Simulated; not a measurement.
# O_i (8-fold void) in SiO2 (P3_121), charge −2, part 2 of 2

Aim: the structure, spin and electronic states of O_i (8-fold void) in SiO2 (P3_121) with charge −2. The model is a cell of 72 host atoms with 1 O put in.

Plane-wave PAW DFT, r2SCAN and PBEsol; relaxation and single points of a defect supercell at fixed charge in a uniform background.

So far. Step 2 (Relaxation, r2SCAN): Among the atoms that came to bonding distance: Si1–O73 1.65 Å (from 2.47).

## 3. Single point on the relaxed structure

Level of this step: plane-wave PAW DFT, r2SCAN; single point of a charged defect supercell on the structure relaxed with r2SCAN; PAW set soft_1.

The relaxed structure is kept and the sampling changed to a 2×2×2 shifted mesh. This run also reports how far each state near the gap is spread, and the spin density at the nuclei.

The sampling is now a 2×2×2 shifted mesh.

qm2_M2.point/input.yaml

```yaml
crystal:
  checkpoint: "../qm2_M2.relax.run"
  host: checkpoint
total_charge: -2
basis:
  ecutwfc: 500
  xc_grid: 2
hamiltonian:
  xc: r2scan
  pseudopotentials: { kind: paw, paw: { folder: soft_1 } }
kpoints:
  mp_grid: { grid: [2, 2, 2], shift: [0.5, 0.5, 0.5] }
magnetization:
  spin_polarized: true
  initial_magnetization: 2
  spin_locking: { lock_magnetization: hard }
scf:
  occupations: { method: fermi_dirac, width: 0.01 }
  max_iter: 60
output:
  forces: true
  eigenvalues: true
  charged_corrections:
    epsilon: [2.49, 2.49, 2.52]
    static_epsilon: [4.64, 4.64, 4.86]
    defect_position: [1.0, 0.173454, 0.083333]
  eigenstates: { localisation: true }
  populations: true
  efg: {}
checkpoint:
  read: "../qm2_M2.relax.run"
  write: "../qm2_M2.point.run"
  compress: false
  write_wavefunctions: false
  write_every: 100000
```

The run is started by

```console
> dft run input.yaml --threads 8 --pin off --max-ram 22609MiB --backend cpu --events-out ev --progress --plain --runs-dir out
```

Numbers of over 12 decimals in the logs are rounded to 6 here.

Log:

```text
[...]
crystal.checkpoint: the structure is that of <dir>, a `relax` run, at its step 17: its result, under r2scan at a charge of -2 e; 73 atoms read, 0 with a starting moment; crystal.structure_sha256 for this input is
[...]
Crystal: 73 atoms, lattice volume = 908.797 Å³
Basis set: ecut = 500 eV, 23025 PW (Γ), exchange–correlation on 144×144×160 points (8 copies of the dense FFT grid, shifted against one another)
Bands: 270, of which v1, the nominal top of the filled ones, is band 196 counted from 1 (195 counted from 0)
Symmetry: 1 space group operations
[...]
k-points: 4 of 8 (time reversal used)
[...]
Stability of the state it starts from, as read at its close in the collinear treatment: not read, because the mixer in use, unlike msr1, does not test its closes by its own steps (another_mixer); its run was given moments
Starting moments: Σ|m| = 2 μB on 73 of 73 sites; this step starts from the density that it was given
[...]
SCF iter   8: F=-43271.982820 eV  HF=-43271.982820 eV  |F-HF|=1.60e-10  |Δ(HF+E_count)|=   4.87e-8  Δρ=1.53e-6 (↑1.39e-6 ↓1.53e-6)  dr2=5.41e-8  dr2_τ=7.00e-10  dr2_m=6.39e-10  M=2.000 μB ∫|m|=2.129 μB  ethr=2.55e-11  ⟨swp⟩=9.9  Hψ=9843  notcnv=0
SCF 1 converged in 8 iterations: F = -43271.982820 eV  dr2 = 5.41e-8
[...]
this state was not tested for a lower state beside it, because the mixer in use, unlike msr1, does not test its closes by its own steps (another_mixer; see scf.mixing.algorithm and scf.lower_state_search)
SCF converged after 8 iterations
Magnetization: 2.0000 μB (197.0000 up, 195.0000 down)
Absolute magnetization: 2.1287 μB (∫|ρ↑−ρ↓|, with the PAW one-centre terms)
[...]
Per-site moments (μB) at R_I (Å): [(-0.00545953, 0.680824), (0.00177524, 0.664669), (0.000338441, 0.658298), [... 70 left out ...]
Free energy (F): -43271.982820 eV
[...]
Internal energy: -43271.982820 eV  (E = F + TS)
E sigma→0 (E₀):  -43271.982820 eV
Fermi energy:    7.732431 (↑ 9.749808, ↓ 4.563644) eV
[...]
--- Forces (eV/Å), atoms counted from 1 ---
  atom   1  Si    -0.00699326    -0.00257335    -0.00062277
  atom   2  Si     0.01728102     0.01368653    -0.00337823
  [... 2 atoms left out ...]
  atom   5  O      0.00110132     0.01944618     0.00179913
  atom   6  O     -0.01915844     0.00044887     0.00568937
  atom   7  O     -0.01003258    -0.00281947    -0.01771964
  [... 31 atoms left out ...]
  atom  39  Si    -0.00033320     0.01920567     0.00595094
  [... 3 atoms left out ...]
  atom  43  O      0.00247877    -0.00331928    -0.00837458
  atom  44  O      0.00069531    -0.02532058    -0.00257086
  [... 9 atoms left out ...]
  atom  54  O     -0.01217887     0.00132761     0.00891846
  [... 4 atoms left out ...]
  atom  59  O      0.00432092    -0.01496419    -0.00258881
  [... 13 atoms left out ...]
  atom  73  O     -0.00045889    -0.01298134    -0.00269779
  max |Σ_I F_I| component: 8.99e-4 eV/Å
--- PAW observables at the nuclei: V_zz in 10²¹ V/m², potentials from the cell's mean, atoms counted from 1 ---
  atom   1  Si V_zz =    -2.735044   η = 0.1157   by run symmetry: allowed
            electrostatic potential = -1354.739619 V   contact ρ = 12844.462236 e/Å³   contact ρ_s (e/Å³): all electrons -0.198306, valence -0.190557
  [... 6 lines on atoms farther from the defect left out ...]
  atom   5  O  V_zz =    +9.318489   η = 0.3670   by run symmetry: allowed
[...]
atom   6  O  V_zz =    +9.124258   η = 0.2638   by run symmetry: allowed
[...]
atom   7  O  V_zz =    +6.587115   η = 0.6093   by run symmetry: allowed
[...]
atom  39  Si V_zz =    +1.202136   η = 0.6392   by run symmetry: allowed
[...]
atom  43  O  V_zz =    +9.206882   η = 0.2149   by run symmetry: allowed
[...]
atom  44  O  V_zz =    +9.370789   η = 0.1638   by run symmetry: allowed
[...]
atom  54  O  V_zz =    +9.430850   η = 0.1542   by run symmetry: allowed
[...]
atom  59  O  V_zz =    +9.741915   η = 0.1476   by run symmetry: allowed
[...]
atom  73  O  V_zz =   +18.823114   η = 0.2567   by run symmetry: allowed
[...]
F Makov-Payne    = n/a  (the rows are of the electrons' constant alone; dft place-levels tells what screens the charge)
[...]
--- Band table (eV; the first three rows and the last of 8) ---
[...]
[... further k-points left out ...]
--- Löwdin populations: 73 sites ---
  site symbol       q [e]    m [muB]
     0     Si      2.2904    -0.0201
     1     Si      2.2337     0.0266
  [... 2 atoms left out ...]
     4      O      6.8020     0.0011
     5      O      6.7993     0.0038
     6      O      6.7717     0.1203
  [... 31 atoms left out ...]
    38     Si      2.2296     0.0256
  [... 3 atoms left out ...]
    42      O      6.7999     0.0043
    43      O      6.7959     0.0056
  [... 9 atoms left out ...]
    53      O      6.7958     0.0035
  [... 4 atoms left out ...]
    58      O      6.7898     0.0044
  [... 13 atoms left out ...]
    72      O      6.5332     0.8267
  spilling = 0.013992 (of n_electrons = 392.000000)
```

It took 2.4 min on 8 threads of Arm Neoverse V2, shared host; peak memory 10 GiB; 17 min of CPU time.

Under r2SCAN at a 2×2×2 shifted mesh the largest force component on this structure is 0.03 eV/Å.

States next to the filling edge at the first k-point, on the run's own zero (eigenstates.tsv). The participation number counts the atoms that a state is spread over, of 73; bands count from 0.

```csv
spin,band,energy (eV),occupation,participation,largest share on,share
down,189,2.010,1.00,32.5,O40,0.06
down,190,2.035,1.00,31.6,O18,0.08
down,191,2.395,1.00,8.2,O5,0.21
down,192,2.463,1.00,7.4,O7,0.21
down,193,3.049,1.00,4.5,O73,0.31
down,194,3.107,1.00,1.9,O73,0.72
down,195,6.018,0.00,1.9,O73,0.71
down,196,9.518,0.00,63.6,O70,0.03
down,197,10.220,0.00,55.0,O43,0.03
down,198,10.283,0.00,50.5,O9,0.04
down,199,10.440,0.00,58.9,O58,0.03
up,191,2.287,1.00,9.7,O5,0.20
up,192,2.404,1.00,8.0,O18,0.18
up,193,2.590,1.00,5.1,O73,0.27
up,194,2.656,1.00,2.3,O73,0.64
up,195,3.139,1.00,3.7,O73,0.37
up,196,9.446,1.00,63.2,O70,0.03
up,197,10.155,0.00,55.1,O45,0.03
up,198,10.212,0.00,50.5,O9,0.04
up,199,10.369,0.00,59.0,O58,0.03
up,200,10.878,0.00,60.7,O25,0.03
up,201,11.021,0.00,62.5,O67,0.03
```

Under r2SCAN at the first k-point of a 2×2×2 shifted mesh, the highest filled state is spin up, spread over 63 of 73 atoms, and the lowest empty one, 3.43 eV below it, is spin down, spread over 2 of 73 atoms.

Valence electrons by atom (Löwdin), nearest atoms first, with the excess over far atoms of the same element, which can also hold differences between inequivalent host sites (the log counts sites from 0):

```csv
atom,distance from the centre (Å),electrons,excess
O73,1.69,6.533,-0.265
O54,2.29,6.796,-0.003
O6,2.32,6.799,0.001
O44,2.33,6.796,-0.002
Si1,2.36,2.290,0.055
Si39,2.50,2.230,-0.006
O59,2.51,6.790,-0.009
O5,2.66,6.802,0.004
```

The largest moments in the atoms' spheres: O73 0.62, O7 0.10, O13 0.10, O70 0.01, O58 0.01, O63 0.01 μB.

Isotropic hyperfine couplings from the contact spin densities (Fermi contact term with core polarisation, no dipolar part), the largest:

```
atom  isotope  distance from the centre (Å)  contact spin density (e/Å³)  A (MHz)
 O73      17O                          1.69                        0.823    -37.0
 O70      17O                          6.90                        0.742    -33.3
 O58      17O                          5.36                        0.737    -33.1
 O63      17O                          5.16                        0.704    -31.6
 O68      17O                          5.64                        0.701    -31.5
Si64     29Si                          5.71                        0.454    -29.9
 O50      17O                          6.48                        0.582    -26.1
 O27      17O                          6.34                        0.578    -26.0
 O69      17O                          5.26                        0.572    -25.7
 O62      17O                          5.19                        0.568    -25.5
```

## 4. Levels and charges at this geometry, PBEsol

PBEsol on the same structure is run to see how far the result rests on the functional, though not on the errors that semilocal functionals share; the sampling changes too, to one point at (¼, ¼, ¼), so differences hold both changes. This run also reports how far each state near the gap is spread, and the spin density at the nuclei.

The sampling is now one point at (¼, ¼, ¼).

qm2_M2.pbesol/input.yaml

```yaml
crystal:
  checkpoint: "../qm2_M2.relax.run"
  host: checkpoint
total_charge: -2
basis:
  ecutwfc: 420
  xc_grid: 2
hamiltonian:
  xc: pbesol
  pseudopotentials: { kind: paw, paw: { folder: soft_1 }, xc_functional: pbe }
kpoints:
  mp_grid: { grid: [1, 1, 1], shift: [0.25, 0.25, 0.25] }
magnetization:
  spin_polarized: true
  initial_magnetization: 2
  spin_locking: { lock_magnetization: hard }
scf:
  occupations: { method: fermi_dirac, width: 0.01 }
  max_iter: 60
output:
  forces: true
  eigenvalues: true
  charged_corrections:
    epsilon: [2.49, 2.49, 2.52]
    static_epsilon: [4.64, 4.64, 4.86]
    defect_position: [1.0, 0.173454, 0.083333]
  eigenstates: { localisation: true }
  populations: true
  efg: {}
  band_densities: [{ bands: [v1, v1] }, { bands: [c1, c1] }]
  write_density: true
  write_potential: true
  volumetric_format: npy
checkpoint:
  write: "../qm2_M2.pbesol.run"
  compress: false
  write_wavefunctions: false
  write_every: 100000
```

Log:

```text
[...]
Crystal: 73 atoms, lattice volume = 908.797 Å³
Basis set: ecut = 420 eV, 17845 PW (Γ), exchange–correlation on 144×144×150 points (8 copies of the dense FFT grid, shifted against one another)
Bands: 270, of which v1, the nominal top of the filled ones, is band 196 counted from 1 (195 counted from 0)
Symmetry: 1 space group operations
[...]
k-points: 1
[...]
Starting moments: Σ|m| = 2 μB on 1 of 73 sites
[...]
SCF iter   1: F=—  HF=-42489.246520 eV  |F-HF|=—  |Δ(HF+E_count)|=         —  Δρ=5.85e-2 (↑5.83e-2 ↓5.85e-2)  dr2=1.07e2  dr2_m=1.11e0  M=2.000 μB ∫|m|=2.145 μB  β_m=0.30  ethr=3.10e-3  ⟨swp⟩=6.0  Hψ=2405  notcnv=0  defer=43
[...]
--- Band table (eV) ---
[...]
--- Löwdin populations: 73 sites ---
  site symbol       q [e]    m [muB]
     0     Si      2.3913    -0.0160
     1     Si      2.3277     0.0258
  [... 2 atoms left out ...]
     4      O      6.7536     0.0015
     5      O      6.7509     0.0040
     6      O      6.7092     0.1446
  [... 31 atoms left out ...]
    38     Si      2.3236     0.0250
  [... 3 atoms left out ...]
    42      O      6.7520     0.0049
    43      O      6.7475     0.0055
  [... 9 atoms left out ...]
    53      O      6.7470     0.0039
  [... 4 atoms left out ...]
    58      O      6.7405     0.0049
  [... 13 atoms left out ...]
    72      O      6.5395     0.7591
  spilling = 0.014139 (of n_electrons = 392.000000)
--- Band densities, each state counted as filled ---
  window                                       electrons  max residual (eV)  cut levels
  bands: [v1, v1]                    1.000000 + 1.000000             1.2e-4           0
  bands: [c1, c1]                    1.000000 + 1.000000             2.1e-4           0
[key lines of the parts left out:]
SCF converged after 12 iterations
Magnetization: 2.0000 μB (197.0000 up, 195.0000 down)
Free energy (F): -42460.988862 eV
Fermi energy:    7.211493 (↑ 9.369415, ↓ 4.506889) eV
```

Wall time 34 s (8 threads); peak memory 2.6 GiB; 4.3 min of CPU time.

Under PBEsol at one point at (¼, ¼, ¼) the largest force component on this structure is 0.34 eV/Å, so it isn't at rest in these settings.

Under PBEsol at one point at (¼, ¼, ¼), the highest filled state is spin up, spread over 64 of 73 atoms, and the lowest empty one, 3.63 eV below it, is spin down, spread over 2 of 73 atoms.

The largest moments in the atoms' spheres: O73 0.56, O7 0.12, O13 0.11, O15 0.01, O8 0.01, O70 0.01 μB.

Isotropic hyperfine couplings from the contact spin densities (Fermi contact term with core polarisation, no dipolar part), the largest:

| atom | isotope | distance from the centre (Å) | contact spin density (e/Å³) | A (MHz) |
| --- | --- | --- | --- | --- |
| O70 | 17O | 6.90 | 0.799 | -35.9 |
| Si64 | 29Si | 5.71 | 0.533 | -35.1 |
| O63 | 17O | 5.16 | 0.746 | -33.5 |
| O58 | 17O | 5.36 | 0.736 | -33.0 |
| O68 | 17O | 5.64 | 0.709 | -31.8 |

Spin density in the ac plane at fractional y = 0.173, through the centre, with atoms of O and Si within 0.45 Å of it.

Ten even steps from '_' (-0.01 e/Å³) to '@' (0.27 e/Å³), each cell a mean:
```
____..::..______________________________________________
________________________________________________________
________________________________________________________
________________________________________________________
________________________________________________________
________________________________________________________
________________________________________________________
________________________________________________________
________________________________________________________
________________________________________________________
________________________________________________________
________________________________________________________
________________________________________________________
________________________________________________________
________________________________________________________
________________________________________________________
________________________________________________________
________________________________________________________
________________________________________________________
____________..::==::____________________________________
__________..##@@==..____________________________________
____________::--________________________________________
________________________________________________________
________________________________________________________
```
Columns run along a (9.8 Å), rows up along c (10.8 Å). Atoms in or near the plane, at fractional coordinates: O at (0.13, 0.39), O at (0.27, 0.14), O at (0.20, 0.61), Si at (0.50, 0.34), O at (0.63, 0.41), O at (0.71, 0.10), O at (0.64, 0.89), O at (0.72, 0.62).

## 5. What came out

| Item | Value |
| --- | --- |
| charge | −2 |
| total moment | 2.00 μB, locked in the input |
| energy over the lowest state of this charge, uncorrected | 4.11 eV |
| energy gained in the first finished relaxation of this state as set up | 5.84 eV, from the start as set up |
| largest displacement from the places given at the start (r2SCAN) | 1.68 Å |
| neighbours of O73 (r2SCAN) | Si 1.65, O 2.22, O 2.23, O 2.78, O 2.80, Si 2.80, Si 2.81 Å |
| highest filled state at the first k-point (r2SCAN, 2×2×2 shifted mesh) | spin up, spread over 63 of 73 atoms |
| lowest empty state at the first k-point (r2SCAN, 2×2×2 shifted mesh) | 3.43 eV below it, spin down, spread over 2 of 73 atoms |
| largest contact hyperfine coupling (r2SCAN, 2×2×2 shifted mesh) | -37 MHz (17O, O73) |
| highest filled state at the first k-point (PBEsol, one point at (¼, ¼, ¼)) | spin up, spread over 64 of 73 atoms |
| lowest empty state at the first k-point (PBEsol, one point at (¼, ¼, ¼)) | 3.63 eV below it, spin down, spread over 2 of 73 atoms |

At charge −2 the cell relaxes by 5.84 eV from its start (a figure that depends in part on that start) in its first finished relaxation; after the last one (r2SCAN) atoms stand up to 1.68 Å from the places given at the start; at the first k-point (r2SCAN, 2×2×2 shifted mesh) the highest filled state is spread over 63 of 73 atoms and the lowest empty one lies 3.43 eV below it. Another run of this charge, with another spin or start, lies 4.11 eV lower under r2SCAN at a 2×2×2 shifted mesh, so this is not the ground state. The energy fell by 5.843 eV from the randomly displaced start; against the sites as typed, O73 ends farthest off, by 1.68 Å, once the mean shift is taken out. O73 ends 1.69 Å from where it was put, so the defect's name tells the start alone. Limits (r2SCAN results): r2SCAN makes the gap too small and tends to spread out bound carriers.

[Logs are printed without paths, hosts, clocks, repeated set-up lines and the standing remarks that a program may print on its own settings, such as how far it seeks lower states.]

[Hosts, paths, dates, database ids (printed as entryN), source tags and the programs' standing remarks are cut or masked in the printed files.]

[A defect's name tells the site on which it was built; relaxed atoms can leave that site.]

[For some hosts the program warned that the k-mesh of the response run may be too coarse for force constants and the static dielectric constant; such warnings are not shown here.]
